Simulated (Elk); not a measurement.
**Does SrFeO3 carry moments in Elk?**

Wanted: the moments of SrFeO3 and the energy gained by spin polarisation.

Calculated with Elk 11.2.3 (patched build); PBE; all-electron APW+lo, Dirac cores, scalar-relativistic bands.

**Measured values to reproduce.**

“Neutron diffraction study of spin and charge ordering in SrFeO(3-delta)” (2012, arxiv:1207.0921) reports for SrFeO3, cubic perovskite, by single-crystal neutron diffraction (floating-zone crystal annealed at 5 kbar oxygen, 2 K): moment (ordered Fe4+ moment in helical phase I) 2.96 ± 0.012 μB.

## Step 1: The starting structure

The structure is cubic, space group Pm-3m (No. 221). Conventional cell: a = 3.829 Å, b = 3.829 Å, c = 3.829 Å, α = 90.00°, β = 90.00°, γ = 90.00°. Sr has 12 O at 2.71 Å nearest. Nearest to Fe lie 6 O at 1.91 Å. O has 2 Fe at 1.91 Å and 4 Sr at 2.71 Å nearest. Farther neighbours and most contacts between anions are not listed.

Structure file:

```cif
data_structure
_symmetry_space_group_name_H-M 'Pm-3m'
_symmetry_Int_Tables_number 221
_cell_length_a 3.8288
_cell_length_b 3.8288
_cell_length_c 3.8288
_cell_angle_alpha 90.000
_cell_angle_beta 90.000
_cell_angle_gamma 90.000
_cell_volume 56.13
loop_
_atom_site_label
_atom_site_type_symbol
_atom_site_symmetry_multiplicity
_atom_site_Wyckoff_symbol
_atom_site_fract_x
_atom_site_fract_y
_atom_site_fract_z
_atom_site_occupancy
Sr1 Sr 1 a 0.00000 0.00000 0.00000 1
Fe1 Fe 1 b 0.50000 0.50000 0.50000 1
O1 O 3 c 0.00000 0.50000 0.50000 1
```

The cell comes from a database of computed structures and need not be the stable phase.

## Step 2: Run 1 (ferro +)

Parallel moments need no larger cell; this start tests for a ferromagnetic state only.

Moments are seeded by fields in the spheres (the last three columns under atoms), set against the wanted direction and reduced each loop.

File elk.in:

```
tasks
  0

xctype
  20

reducebf
  0.6

epsengy
  1e-05

maxscl
  100

rgkmax
  7.0

nempty
  12

swidth
  0.003

lmaxi
  3

spinpol
  .true.

sppath
  './'

avec
  7.23540945153 0.00000000000 0.00000000000
  0.00000000000 7.23540945153 0.00000000000
  0.00000000000 0.00000000000 7.23540945153

atoms
  3
  'Sr.in'
  1
  0.0000000000 0.0000000000 0.0000000000   0.000000 0.000000 0.000000
  'Fe.in'
  1
  0.5000000000 0.5000000000 0.5000000000   0.000000 0.000000 -0.600000
  'O.in'
  3
  0.0000000000 0.5000000000 0.5000000000   0.000000 0.000000 0.000000
  0.5000000000 0.0000000000 0.5000000000   0.000000 0.000000 0.000000
  0.5000000000 0.5000000000 0.0000000000   0.000000 0.000000 0.000000

ngridk
  6 6 6
```

On the command line:

```sh
$ OMP_NUM_THREADS=2 elk
```

Numbers of over 12 decimals in the logs are rounded to 6 here.

Output:

```text
┌─────────────────────────┐
│ Elk code version 11.2.3 │
└─────────────────────────┘

All units are atomic (Hartree, Bohr, etc.)

┌─────────────────────────────────────────────────┐
│ Ground-state run starting from atomic densities │
└─────────────────────────────────────────────────┘

Lattice vectors :
   7.235409452       0.000000000       0.000000000
   0.000000000       7.235409452       0.000000000
   0.000000000       0.000000000       7.235409452

Reciprocal lattice vectors :
  0.8683938828       0.000000000       0.000000000
   0.000000000      0.8683938828       0.000000000
   0.000000000       0.000000000      0.8683938828

Unit cell volume      :    378.7820050
Brillouin zone volume :   0.6548627183

Muffin-tin inner radius fraction :   0.1000000000E-01

Nuclei treated as point charges

Species : 1 (Sr)
 parameters loaded from : Sr.in
 name : strontium
 nuclear charge    :   -38.00000000
 electronic charge :    38.00000000
 atomic mass :    159721.4892
 muffin-tin radius :    2.600000000
 number of radial points in muffin-tin :   1193
 inner part over the whole radius :   0.9909106339E-02
 number on inner part of muffin-tin    :    847
 approximate nuclear radius :   0.8067967193E-04
 number of mesh points to nuclear radius :    415
 atomic positions (lattice), magnetic fields (Cartesian) :
  1 :   0.00000000  0.00000000  0.00000000    0.00000000  0.00000000  0.00000000

Species : 2 (Fe)
 parameters loaded from : Fe.in
 name : iron
 nuclear charge    :   -26.00000000
 electronic charge :    26.00000000
 atomic mass :    101799.2075
 muffin-tin radius :    2.038688415
 number of radial points in muffin-tin :    993
 inner part over the whole radius :   0.9910363824E-02
 number on inner part of muffin-tin    :    697
 approximate nuclear radius :   0.7160107270E-04
 number of mesh points to nuclear radius :    335
 atomic positions (lattice), magnetic fields (Cartesian) :
  1 :   0.50000000  0.50000000  0.50000000    0.00000000  0.00000000 -0.60000000

Species : 3 (O)
 parameters loaded from : O.in
 name : oxygen
 nuclear charge    :   -8.000000000
 electronic charge :    8.000000000
 atomic mass :    29165.12205
 muffin-tin radius :    1.529016311
 number of radial points in muffin-tin :    593
 inner part over the whole radius :   0.9975473927E-02
 number on inner part of muffin-tin    :    406
 approximate nuclear radius :   0.5115538663E-04
 number of mesh points to nuclear radius :    175
 atomic positions (lattice), magnetic fields (Cartesian) :
  1 :   0.00000000  0.50000000  0.50000000    0.00000000  0.00000000  0.00000000
  2 :   0.50000000  0.00000000  0.50000000    0.00000000  0.00000000  0.00000000
  3 :   0.50000000  0.50000000  0.00000000    0.00000000  0.00000000  0.00000000

Total number of atoms per unit cell :    5
Total muffin-tin volume :    154.0357206
 ratio of muffin-tin to unit cell volume :   0.4066606083

Spin treatment :
 spin-polarised
 global magnetic field (Cartesian) :    0.000000000       0.000000000       0.000000000
 collinear magnetisation in z-direction

Number of Bravais lattice symmetries :   48
Number of crystal symmetries         :   48
Crystal has inversion symmetry
Real symmetric eigensolver will be used

k-point grid :      6     6     6
k-point offset :    0.000000000       0.000000000       0.000000000
k-point set is reduced with full crystal symmetry group
Total number of k-points :       20

Muffin-tin radius times maximum |G+k| :    7.000000000
 using average radius
Maximum |G+k| for APW functions       :    3.793734710
Maximum (1/2)|G+k|²                   :    7.196211524
Maximum |G| for potential and density :    12.00000000
Constant for pseudocharge density :    8
 order of it for each species :   15  15  15
 order of it for pair densities of each species (exact exchange by exxq0 0: 15) :   15  12   5
Radial integration step length :    1

G-vector grid sizes :     28    28    28
Number of G-vectors :    11067

Maximum angular momentum used for
 APW functions            :    8
 outer part of muffin-tin :    6
 inner part of muffin-tin :    3

Total nuclear charge    :   -88.00000000
Total core charge       :    44.00000000
Total valence charge    :    44.00000000
Total excess charge     :    0.000000000
Total electronic charge :    88.00000000

Effective Wigner radius, rₛ :    1.009111957

Number of empty states         :     60
Total number of valence states :    166
Total number of core states    :     44

Third-order local-orbitals added for an l without core states : T
Total number of local-orbitals :     55

Exchange-correlation functional :     20     0     0
 Perdew-Burke-Ernzerhof, Phys. Rev. Lett. 77, 3865 (1996)
 gradient requirement :    1
 generalised gradient approximation (GGA)

Smearing type :    3
 Fermi-Dirac
Smearing width :   0.3000000000E-02
Effective electronic temperature (K) :    947.3250744

Mixing type :    3
 Broyden mixing, J. Phys. A: Math. Gen. 17, L317 (1984)

Kohn-Sham potential initialised from atomic data

┌──────────────────────────────┐
│ Self-consistent loop started │
└──────────────────────────────┘

┌─────────────────┐
│ Loop number : 1 │
└─────────────────┘

Energies :
 Fermi                       :     0.172789
 sum of occupied eigenvalues :     -2727.6993009695
 electron kinetic            :      4785.9716465139
 core electron kinetic       :      4553.6182051162
 Coulomb                     :     -9278.2985813341
 Coulomb potential           :     -7274.7581751598
 nuclear-nuclear             :     -659.97597515106
 electron-nuclear            :     -9977.5458923637
 Hartree                     :      1359.2232861807
 Madelung                    :     -5640.9194937542
 xc potential                :     -238.73517559406
 xc effective B-field        :    -0.240853
 external B-field            :      0.000000
 exchange                    :     -182.89756459114
 correlation                 :     -3.907298
 electron entropic           :    -0.12658919295658E-02
 total energy                :     -4679.1330637430
 (external B-field energy excluded from total)

Density of states at Fermi energy :    44.11540069
 (states/Hartree/unit cell)

Estimated indirect band gap :   0.7445137872E-02
 from k-point 4 to k-point 14
Estimated direct band gap   :   0.1097827225E-01
 at k-point 3

Charges :
 core                        :    44.00000000
 valence                     :    44.00000000
 interstitial                :    6.903677129
 muffin-tins (core leakage)
  species : 1 (Sr)
   atom 1                    :    35.92256466     (  0.2927481962E-04)
  species : 2 (Fe)
   atom 1                    :    22.94113903     ( -0.2164174013E-06)
  species : 3 (O)
[...]
species : 2 (Fe)
   atom 1                    :    3.268099061
  species : 3 (O)
   atom 1                    :   0.5812041627E-01
   atom 2                    :   0.5812041627E-01
   atom 3                    :   0.5812041627E-01
 total in muffin-tins        :    3.449202187
 total moment                :    3.666320605

┌─────────────────┐
│ Loop number : 2 │
└─────────────────┘

Energies :
 Fermi                       :     0.169560
 sum of occupied eigenvalues :     -2727.7220004940
 electron kinetic            :      4784.1797216714
 core electron kinetic       :      4552.4609604058
 Coulomb                     :     -9278.5365549907
 Coulomb potential           :     -7274.5141228281
 nuclear-nuclear             :     -659.97597515106
 electron-nuclear            :     -9978.2642616326
 Hartree                     :      1359.7036817930
 Madelung                    :     -5641.2794935766
 xc potential                :     -237.21712309979
 xc effective B-field        :    -0.240696
 external B-field            :      0.000000
 exchange                    :     -182.90166708933
 correlation                 :     -3.908087
 electron entropic           :    -0.12595393723695E-02
 total energy                :     -4681.1678469594
 (external B-field energy excluded from total)

Density of states at Fermi energy :    43.93098425
 (states/Hartree/unit cell)

Estimated indirect band gap :   0.7670195629E-02
 from k-point 4 to k-point 14
Estimated direct band gap   :   0.1109574424E-01
 at k-point 3

Charges :
 core                        :    44.00000000
 valence                     :    44.00000000
 interstitial                :    6.913891097
 muffin-tins (core leakage)
  species : 1 (Sr)
   atom 1                    :    35.92548223     (  0.2925692324E-04)
  species : 2 (Fe)
   atom 1                    :    22.97826180     ( -0.2164165700E-06)
  species : 3 (O)
   atom 1                    :    7.394121626     ( -0.9052315786E-08)
   atom 2                    :    7.394121626     ( -0.9052315786E-08)
   atom 3                    :    7.394121626     ( -0.9052315786E-08)
 total in muffin-tins        :    81.08610890
 total calculated charge     :    87.99951800
 total charge                :    88.00000000
 error                       :   0.4820030835E-03

Moments :
 interstitial                :   0.2136850018
 muffin-tins
  species : 1 (Sr)
   atom 1                    :   0.6920976055E-02
  species : 2 (Fe)
   atom 1                    :    3.267782350
  species : 3 (O)
   atom 1                    :   0.5947420247E-01
   atom 2                    :   0.5947420247E-01
   atom 3                    :   0.5947420247E-01
 total in muffin-tins        :    3.453125933
 total moment                :    3.666810935

RMS change in Kohn-Sham potential (target) :    2.912890784     (  0.1000000000E-05)
Absolute change in total energy (target)   :    2.034783216     (  0.1000000000E-04)

[... loops 3 to 19 left out ...]

┌──────────────────┐
│ Loop number : 20 │
└──────────────────┘

Energies :
 Fermi                       :     0.265297
 sum of occupied eigenvalues :     -2717.4112921473
 electron kinetic            :      4790.8108927484
 core electron kinetic       :      4552.9941847310
 Coulomb                     :     -9282.4997080857
 Coulomb potential           :     -7265.4612821568
 nuclear-nuclear             :     -659.97597515106
 electron-nuclear            :     -9995.0824581079
 Hartree                     :      1372.5587251732
 Madelung                    :     -5649.7690670073
 xc potential                :     -242.58844510650
 xc effective B-field        :    -0.172458
 external B-field            :      0.000000
 exchange                    :     -182.92475493187
 correlation                 :     -3.934631
 electron entropic           :    -0.16301788928867E-02
 total energy                :     -4678.5498314333
 (external B-field energy excluded from total)

Density of states at Fermi energy :    58.67688816
 (states/Hartree/unit cell)

Estimated indirect band gap :   0.4803326641E-03
 from k-point 2 to k-point 5
Estimated direct band gap   :   0.1192228163E-02
 at k-point 5

Charges :
 core                        :    44.00000000
 valence                     :    44.00000000
 interstitial                :    7.159150986
 muffin-tins (core leakage)
  species : 1 (Sr)
   atom 1                    :    36.02683679     (  0.2838803895E-04)
  species : 2 (Fe)
   atom 1                    :    24.06109840     ( -0.2164204034E-06)
  species : 3 (O)
   atom 1                    :    6.917637943     ( -0.3047980535E-08)
   atom 2                    :    6.917637943     ( -0.3047980535E-08)
   atom 3                    :    6.917637943     ( -0.3047980535E-08)
 total in muffin-tins        :    80.84084901
 total calculated charge     :    87.99966063
 total charge                :    88.00000000
 error                       :   0.3393692203E-03

Moments :
 interstitial                :   0.1626703168
 muffin-tins
  species : 1 (Sr)
   atom 1                    :   0.1274802552E-01
  species : 2 (Fe)
   atom 1                    :    2.768171245
  species : 3 (O)
   atom 1                    :   0.1406983631
   atom 2                    :   0.1406983631
   atom 3                    :   0.1406983631
 total in muffin-tins        :    3.203014360
 total moment                :    3.365684677

RMS change in Kohn-Sham potential (target) :   0.7015002329E-06 (  0.1000000000E-05)
Absolute change in total energy (target)   :   0.7745989024E-05 (  0.1000000000E-04)

Convergence targets achieved

┌──────────────────┐
│ Loop number : 21 │
└──────────────────┘

Energies :
 Fermi                       :     0.265297
 sum of occupied eigenvalues :     -2717.4112844564
 electron kinetic            :      4790.8108928088
 core electron kinetic       :      4552.9941860017
 Coulomb                     :     -9282.4997099900
 Coulomb potential           :     -7265.4612745834
 nuclear-nuclear             :     -659.97597515106
 electron-nuclear            :     -9995.0824700251
 Hartree                     :      1372.5587351862
 Madelung                    :     -5649.7690726983
 xc potential                :     -242.58845106301
 xc effective B-field        :    -0.172453
 external B-field            :      0.000000
 exchange                    :     -182.92475221490
 correlation                 :     -3.934631
 electron entropic           :    -0.16302244511370E-02
 total energy                :     -4678.5498308397
 (external B-field energy excluded from total)

Density of states at Fermi energy :    58.67928545
 (states/Hartree/unit cell)

Estimated indirect band gap :   0.4802866005E-03
 from k-point 2 to k-point 5
Estimated direct band gap   :   0.1190576164E-02
 at k-point 5

Charges :
 core                        :    44.00000000
 valence                     :    44.00000000
 interstitial                :    7.159150246
 muffin-tins (core leakage)
  species : 1 (Sr)
   atom 1                    :    36.02683672     (  0.2838803968E-04)
  species : 2 (Fe)
   atom 1                    :    24.06110105     ( -0.2164208421E-06)
  species : 3 (O)
   atom 1                    :    6.917637328     ( -0.3047984976E-08)
   atom 2                    :    6.917637328     ( -0.3047984976E-08)
   atom 3                    :    6.917637328     ( -0.3047984976E-08)
 total in muffin-tins        :    80.84084975
 total calculated charge     :    87.99966063
 total charge                :    88.00000000
 error                       :   0.3393691164E-03

Moments :
 interstitial                :   0.1626682848
 muffin-tins
  species : 1 (Sr)
   atom 1                    :   0.1274784101E-01
  species : 2 (Fe)
   atom 1                    :    2.768129606
  species : 3 (O)
   atom 1                    :   0.1406977330
   atom 2                    :   0.1406977330
   atom 3                    :   0.1406977330
 total in muffin-tins        :    3.202970646
 total moment                :    3.365638931

┌──────────────────────────────┐
│ Self-consistent loop stopped │
└──────────────────────────────┘

Wrote STATE.OUT
```

Run time: 2.3 min. Hardware: 2 threads of AMD EPYC 7R43, shared host; peak memory 0.24 GiB; 4.5 min of CPU time.

Spin moment in the muffin-tin sphere by atom:

```
atom  spin moment in the muffin-tin sphere (μB)
 Sr1                                       0.01
 Fe2                                       2.77
  O3                                       0.14
  O4                                       0.14
  O5                                       0.14
```

Read from the output:

| Quantity | Value |
| --- | --- |
| density of states at the Fermi level | 2.156 states/eV/cell |
| moment between the spheres | 0.1627 μB |
| magnetization | 3.366 μB |
| final state | ferromagnetic |

After 21 cycles the largest moment stands at 2.77 μB.

(Continued in part 2 of 2.)

[Logs and program files are shortened in this print: banners, set-up blocks, solver, clock and traceback lines can be left out without a mark of their own.]

[Logs are printed without paths, hosts, clocks, repeated set-up lines and the standing remarks that a program may print on its own settings, such as how far it seeks lower states.]

[Hosts, paths, dates, database ids (printed as entryN), source tags and the programs' standing remarks are cut or masked in the printed files.]

[Where a cell is said to come from a database of computed structures, the database is the Materials Project.]
